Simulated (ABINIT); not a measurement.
## Quasiparticle gap of SiO2 (Ama2) in ABINIT

How does a plane-wave GW calculation on SiO2 (Ama2) run from the first input to the gap?

Main program and level: ABINIT 10.8.3; LDA and many-body steps on it, plane waves.

This is a report of a sequence of runs, with most program output left out.

### Step 1. The structure

The structure is orthorhombic, space group Ama2 (No. 40). The conventional cell has a = 8.277 Å, b = 8.809 Å, c = 4.962 Å, α = 90.00°, β = 90.00°, γ = 90.00°. Si has 4 O at 1.61 Å nearest. Nearest to O lie 2 Si at 1.61 Å. Nearest to O lie 2 Si at 1.61 Å. Farther neighbours and most contacts between anions are not listed.

The cell and positions are those that the Materials Project relaxed with its own functionals (PBE, PBE+U or r2SCAN), kept fixed.

### Step 2. Ground state

This step: ABINIT 10.8.3; DFT, LDA, plane waves, norm-conserving pseudopotentials.

The ground-state density comes first.

run.abi

```
acell 3*1.0 Angstrom
rprim 
  8.277060030000 0.000000000000 0.000000000000
  0.000000000000 4.404337970000 2.481015402100
  0.000000000000 -4.404337970000 2.481015402100
ntypat 2
znucl 14 8
natom 12
typat 1 1 1 1 2 2 2 2 2 2 2 2
xred 
  0.937329060000 0.668673480000 0.340236570000
  0.437329060000 0.340236570000 0.668673480000
  0.562670940000 0.668673480000 0.340236570000
  0.062670940000 0.340236570000 0.668673480000
  0.000000000000 0.603416780000 0.603416780000
  0.543319730000 0.031927880000 0.465325530000
  0.250000000000 0.261231990000 0.573612520000
  0.456680270000 0.465325530000 0.031927880000
  0.750000000000 0.573612520000 0.261231990000
  0.043319730000 0.465325530000 0.031927880000
  0.500000000000 0.603416780000 0.603416780000
  0.956680270000 0.031927880000 0.465325530000
pp_dirpath "pseudos"
pseudos "Si.upf, O.upf"
ecut 36
ngkpt 2 4 4
nshiftk 1
shiftk 0 0 0
kptopt 1
chksymbreak 0
nband 42
occopt 1
tolvrs 1e-08
nstep 60
prtwf 0
optforces 0
optstress 0
indata_prefix "in"
outdata_prefix "out"
tmpdata_prefix "tmp"
```

Started as:

```
$ OMP_NUM_THREADS=1 mpirun -n 8 abinit run.abi > log
```

It took 1.9 min on 8 MPI ranks of Intel Xeon Platinum 8559C (Emerald Rapids), shared host; peak memory 1.1 GiB.

Numbers from this step:

```
total energy               : -4074.6641 eV
gap                        : 5.628 eV
k of the valence top       : 0, 0, 0
k of the conduction bottom : 0, 0, 0
least direct gap           : 5.628 eV
```

The gap is direct, at Γ.

### Step 3. Bands along the symmetry lines

Levels along a band path, at the cheap level, show where the edges lie and whether the meshes to come will hold them.

run.abi, as its differences from that of step 2:

```diff
@@ -25,14 +25,62 @@
 ecut 36
-ngkpt 2 4 4
-nshiftk 1
-shiftk 0 0 0
-kptopt 1
-chksymbreak 0
-nband 42
-occopt 1
-tolvrs 1e-08
-nstep 60
+iscf -2
+irdden 1
+kptopt 0
+nkpt 48
+kpt 
+  0.00000000 0.00000000 0.00000000
+  0.00000000 -0.12500000 0.12500000
+  0.00000000 -0.25000000 0.25000000
+  0.00000000 -0.37500000 0.37500000
+  0.00000000 -0.50000000 0.50000000
+  0.00000000 -0.54266749 0.45733251
+  0.00000000 -0.58533498 0.41466502
+  0.00000000 -0.62800247 0.37199753
+  0.00000000 -0.67066996 0.32933004
+  0.00000000 -0.32933004 -0.32933004
+  0.00000000 -0.24699753 -0.24699753
+  0.00000000 -0.16466502 -0.16466502
+  0.00000000 -0.08233251 -0.08233251
+  0.00000000 0.00000000 0.00000000
+  0.12500000 0.00000000 0.00000000
+  0.25000000 0.00000000 0.00000000
+  0.37500000 0.00000000 0.00000000
+  0.50000000 0.00000000 0.00000000
+  0.50000000 -0.08233251 -0.08233251
+  0.50000000 -0.16466502 -0.16466502
+  0.50000000 -0.24699753 -0.24699753
+  0.50000000 -0.32933004 -0.32933004
+  0.50000000 -0.67066996 0.32933004
+  0.50000000 -0.62800247 0.37199753
+  0.50000000 -0.58533498 0.41466502
+  0.50000000 -0.54266749 0.45733251
+  0.50000000 -0.50000000 0.50000000
+  0.37500000 -0.50000000 0.50000000
+  0.25000000 -0.50000000 0.50000000
+  0.12500000 -0.50000000 0.50000000
+  0.00000000 -0.50000000 0.50000000
+  0.00000000 0.00000000 0.00000000
+  0.00000000 -0.12500000 0.00000000
+  0.00000000 -0.25000000 0.00000000
+  0.00000000 -0.37500000 0.00000000
+  0.00000000 -0.50000000 0.00000000
+  0.12500000 -0.50000000 0.00000000
+  0.25000000 -0.50000000 0.00000000
+  0.37500000 -0.50000000 0.00000000
+  0.50000000 -0.50000000 0.00000000
+  0.50000000 -0.37500000 0.00000000
+  0.50000000 -0.25000000 0.00000000
+  0.50000000 -0.12500000 0.00000000
+  0.50000000 0.00000000 0.00000000
+  0.50000000 -0.12500000 0.12500000
+  0.50000000 -0.25000000 0.25000000
+  0.50000000 -0.37500000 0.37500000
+  0.50000000 -0.50000000 0.50000000
+istwfk *1
+nband 39
+nbdbuf 2
+tolwfr 1e-08
+nstep 40
 prtwf 0
-optforces 0
-optstress 0
+prtvol 0
 indata_prefix "in"
```

Run time: 2.4 min. Hardware: 8 MPI ranks; peak memory 1.1 GiB.

Numbers from this step:

- gap: 5.628 eV
- k of the valence top: 0, 0, 0
- k of the conduction bottom: 0, 0, 0
- least direct gap: 5.628 eV

The gap is 5.628 eV, as in the run before at this level.

Electronic bands along the path, in eV, zero at the top of the highest filled band:

| point | band 29 | band 30 | band 31 | band 32 | band 33 | band 34 | band 35 | band 36 |
| --- | --- | --- | --- | --- | --- | --- | --- | --- |
| Γ | -0.70 | -0.32 | -0.11 | 0.00 | 5.63 | 7.98 | 8.47 | 8.84 |
| halfway | -0.81 | -0.36 | -0.30 | -0.05 | 6.40 | 8.52 | 8.64 | 9.03 |
| Y | -0.76 | -0.68 | -0.39 | -0.08 | 7.91 | 8.24 | 8.89 | 9.18 |
| halfway | -0.73 | -0.59 | -0.50 | -0.13 | 8.14 | 8.37 | 8.92 | 9.28 |
| F0 | -0.71 | -0.65 | -0.64 | -0.19 | 8.48 | 8.70 | 8.85 | 9.09 |
| jump to Δ0 | -0.71 | -0.65 | -0.64 | -0.19 | 8.48 | 8.70 | 8.85 | 9.09 |
| halfway | -0.65 | -0.42 | -0.39 | -0.08 | 6.64 | 8.68 | 8.78 | 8.96 |
| Γ | -0.70 | -0.32 | -0.11 | 0.00 | 5.63 | 7.98 | 8.47 | 8.84 |
| halfway | -0.60 | -0.34 | -0.11 | -0.04 | 5.86 | 7.29 | 8.86 | 8.91 |
| Z | -0.43 | -0.43 | -0.10 | -0.10 | 6.48 | 6.48 | 8.96 | 8.96 |
| halfway | -0.46 | -0.46 | -0.27 | -0.27 | 7.31 | 7.31 | 9.16 | 9.16 |
| B0 | -0.54 | -0.54 | -0.44 | -0.44 | 8.66 | 8.66 | 8.86 | 8.86 |
| jump to G0 | -0.54 | -0.54 | -0.44 | -0.44 | 8.66 | 8.66 | 8.86 | 8.86 |
| halfway | -0.53 | -0.53 | -0.36 | -0.36 | 8.42 | 8.42 | 8.69 | 8.69 |
| T | -0.55 | -0.55 | -0.29 | -0.29 | 8.26 | 8.26 | 8.57 | 8.57 |
| halfway | -0.66 | -0.60 | -0.37 | -0.14 | 8.01 | 8.29 | 8.75 | 8.81 |
| Y | -0.76 | -0.68 | -0.39 | -0.08 | 7.91 | 8.24 | 8.89 | 9.18 |
| jump to Γ | -0.70 | -0.32 | -0.11 | 0.00 | 5.63 | 7.98 | 8.47 | 8.84 |
| halfway | -0.69 | -0.36 | -0.28 | -0.08 | 6.42 | 8.59 | 8.69 | 8.99 |
| S | -0.79 | -0.61 | -0.45 | -0.14 | 7.87 | 8.28 | 9.05 | 9.29 |
| halfway | -0.74 | -0.57 | -0.43 | -0.20 | 7.98 | 8.37 | 8.75 | 9.05 |
| R | -0.62 | -0.52 | -0.36 | -0.32 | 8.18 | 8.43 | 8.53 | 8.79 |
| halfway | -0.50 | -0.40 | -0.25 | -0.21 | 7.12 | 7.15 | 9.10 | 9.20 |
| Z | -0.43 | -0.43 | -0.10 | -0.10 | 6.48 | 6.48 | 8.96 | 8.96 |
| halfway | -0.54 | -0.54 | -0.20 | -0.20 | 7.12 | 7.12 | 9.05 | 9.05 |
| T | -0.55 | -0.55 | -0.29 | -0.29 | 8.26 | 8.26 | 8.57 | 8.57 |

### Step 4. Empty states on the mesh, 1×2×2 mesh, 344 bands

The sums over transitions need many empty states on a uniform mesh; this step solves for them.

run.abi

```
acell 3*1.0 Angstrom
rprim 
  8.277060030000 0.000000000000 0.000000000000
  0.000000000000 4.404337970000 2.481015402100
  0.000000000000 -4.404337970000 2.481015402100
ntypat 2
znucl 14 8
natom 12
typat 1 1 1 1 2 2 2 2 2 2 2 2
xred 
  0.937329060000 0.668673480000 0.340236570000
  0.437329060000 0.340236570000 0.668673480000
  0.562670940000 0.668673480000 0.340236570000
  0.062670940000 0.340236570000 0.668673480000
  0.000000000000 0.603416780000 0.603416780000
  0.543319730000 0.031927880000 0.465325530000
  0.250000000000 0.261231990000 0.573612520000
  0.456680270000 0.465325530000 0.031927880000
  0.750000000000 0.573612520000 0.261231990000
  0.043319730000 0.465325530000 0.031927880000
  0.500000000000 0.603416780000 0.603416780000
  0.956680270000 0.031927880000 0.465325530000
pp_dirpath "pseudos"
pseudos "Si.upf, O.upf"
ecut 36
ngkpt 1 2 2
nshiftk 1
shiftk 0 0 0
kptopt 1
chksymbreak 0
iscf -2
irdden 1
istwfk *1
nband 344
nbdbuf 30
tolwfr 1e-09
nstep 60
prtvol 0
indata_prefix "in"
outdata_prefix "out"
tmpdata_prefix "tmp"
```

Started as:

```
$ OMP_NUM_THREADS=2 mpirun -n 3 abinit run.abi > log
```

It took 4.5 min on 3 MPI ranks; peak memory 0.56 GiB; 21 min of CPU time.

Numbers from this step:

```
gap                                                           : 5.628 eV
k of the valence top                                          : 0, 0, 0
k of the conduction bottom                                    : 0, 0, 0
least direct gap                                              : 5.628 eV
k points computed                                             : 3
lowest point of the top converged band, above the valence top : 74.2550 eV
```

On this mesh the gap is 5.628 eV.

### Step 5. Screening, 1×2×2 mesh, 314 bands, screening to 106.1 eV

The RPA dielectric matrix is built and inverted for each q.

This step: RPA screening on LDA, plane waves, norm-conserving pseudopotentials.

run.abi, as its differences from that of step 4:

```diff
@@ -30,10 +30,11 @@
 chksymbreak 0
-iscf -2
-irdden 1
 istwfk *1
-nband 344
-nbdbuf 30
-tolwfr 1e-09
-nstep 60
-prtvol 0
+occopt 1
+irdwfk 1
+optdriver 3
+nband 314
+ecuteps 3.9
+inclvkb 2
+awtr 1
+symchi 1
 indata_prefix "in"
```

Started as:

```
$ OMP_NUM_THREADS=1 mpirun -n 8 abinit run.abi > log
```

Run time: 2 min. Hardware: 8 MPI ranks; peak memory 3.5 GiB.

This step gave:

- ε∞ with local fields, on this mesh, along the program's q direction: 2.151
- the same without local fields: 2.349
- plasma frequency: 22.09 eV
- plane waves in the screening matrix: 443

Local fields lower ε∞ by 8 %. On a Γ-centred mesh this coarse the value itself is usually too large, while a short band sum pulls it down.

### Step 6. Self-energy, 1×2×2 mesh, 314 bands, screening to 106.1 eV

The self-energy is evaluated for the states that the input lists, and the levels follow from it, in one-shot runs by the linearised quasiparticle equation.

This step: G0W0 on LDA, plane waves, norm-conserving pseudopotentials.

run.abi, as its differences from that of step 5:

```diff
@@ -33,8 +33,19 @@
 irdwfk 1
-optdriver 3
+optdriver 4
 nband 314
+gwcalctyp 0
+ecutsigx 36
+symsigma 1
+nkptgw 3
+kptgw 
+  0.0000000000 0.0000000000 0.0000000000
+  0.0000000000 0.5000000000 0.0000000000
+  0.0000000000 0.5000000000 0.5000000000
+bdgw 
+  9 36
+  9 36
+  9 36
 ecuteps 3.9
-inclvkb 2
-awtr 1
-symchi 1
+irdscr 1
+ppmodel 1
 indata_prefix "in"
```

Run time: 2.4 min. Hardware: 8 MPI ranks; peak memory 3.8 GiB.

This step gave:

| Quantity | Value |
| --- | --- |
| G0W0 gap on the points computed | 8.657 eV |
| starting gap on the mesh | 5.628 eV |
| k of the valence top | 0, 0, 0 |
| k of the conduction bottom | 0, 0, 0 |
| Z at the valence top | 0.818 |
| Z at the conduction bottom | 0.88 |
| least direct G0W0 gap on the computed points | 8.657 eV |

The gap on the mesh goes from 5.63 eV to 8.66 eV, a correction of +3.03 eV.

Limits: finite bands, cutoff and mesh; coarse k mesh. v1 is the top filled band, c1 the lowest empty one. Levels before and after the correction, in eV, zero at the valence-band top of each column:

|  | conduction bottom | valence top |
| --- | --- | --- |
| Kohn-Sham | 5.63 | 0.00 |
| G0W0 | 8.66 | 0.00 |

|  | level | energy (eV) |
| --- | --- | --- |
| Kohn-Sham | Γ v4 | -0.697 |
| Kohn-Sham | Γ v3 | -0.317 |
| Kohn-Sham | Γ v2 | -0.107 |
| Kohn-Sham | Γ v1 | 0.000 |
| Kohn-Sham | Γ c1 | 5.628 |
| Kohn-Sham | Γ c2 | 7.982 |
| Kohn-Sham | Γ c3 | 8.466 |
| Kohn-Sham | Γ c4 | 8.835 |
| G0W0 | Γ v4 | -0.783 |
| G0W0 | Γ v3 | -0.375 |
| G0W0 | Γ v2 | -0.129 |
| G0W0 | Γ v1 | 0.000 |
| G0W0 | Γ c1 | 8.657 |
| G0W0 | Γ c2 | 11.440 |
| G0W0 | Γ c3 | 11.586 |
| G0W0 | Γ c4 | 12.270 |

### Step 7. Where the time went

Times are wall times on the hardware named with each run, good to a factor of about two.

| step | time | share | memory (GiB) |
| --- | --- | --- | --- |
| ground state | 1.9 min | 14 % | 1.1 |
| bands along the symmetry lines | 2.4 min | 18 % | 1.1 |
| empty states on the mesh | 4.5 min | 34 % | 0.56 |
| screening | 2 min | 15 % | 3.5 |
| self-energy | 2.4 min | 18 % | 3.8 |

### Step 8. Outcome

| Quantity | Value |
| --- | --- |
| LDA gap | 5.63 eV, direct |
| G0W0 gap on the mesh | 8.66 eV |
| GW settings | 1×2×2 mesh, 314 bands, screening to 106.1 eV, Godby-Needs plasmon pole |
| known limits | not at the basis limit; coarse k mesh |

What this shows: G0W0 moves the gap on the mesh from 5.63 eV to 8.66 eV (+3.03 eV), with Z of 0.82 and 0.88 at the edges. Local fields lower the RPA ε∞ on this mesh from 2.35 to 2.15; a Γ-centred mesh this coarse tends to raise both, most where the direct gap is narrow, while a short band sum lowers them. The dearest step here is «empty states on the mesh». Bands and cutoff are finite, so the gap is not at the basis limit. The miss can reach some tenths of an eV and take either sign; the mesh is an error of its own. The 1×2×2 mesh is coarse for this cell, which bears on the long-range parts of exchange and screening.

[Paths, hosts, dates, memory and timing lines, banners, echoed tables and standing remarks are left out of the program output.]

[Logs are printed without paths, hosts, clocks, repeated set-up lines and the standing remarks that a program may print on its own settings, such as how far it seeks lower states.]

[Runs of the session that timed out or met a known fault of the program may be left out.]

[Hosts, paths, dates, database ids (printed as entryN), source tags and the programs' standing remarks are cut or masked in the printed files.]

[G0W0 gaps are taken among the corrected bands and points alone; a level outside them can change the order at an edge.]

[Where the unnamed code stands beside ABINIT at settings called matched, ABINIT's density can come from a denser mesh and the files from another edition; pairs whose starting gaps differed by over 0.03 eV were left out, so agreement reads better than it is.]
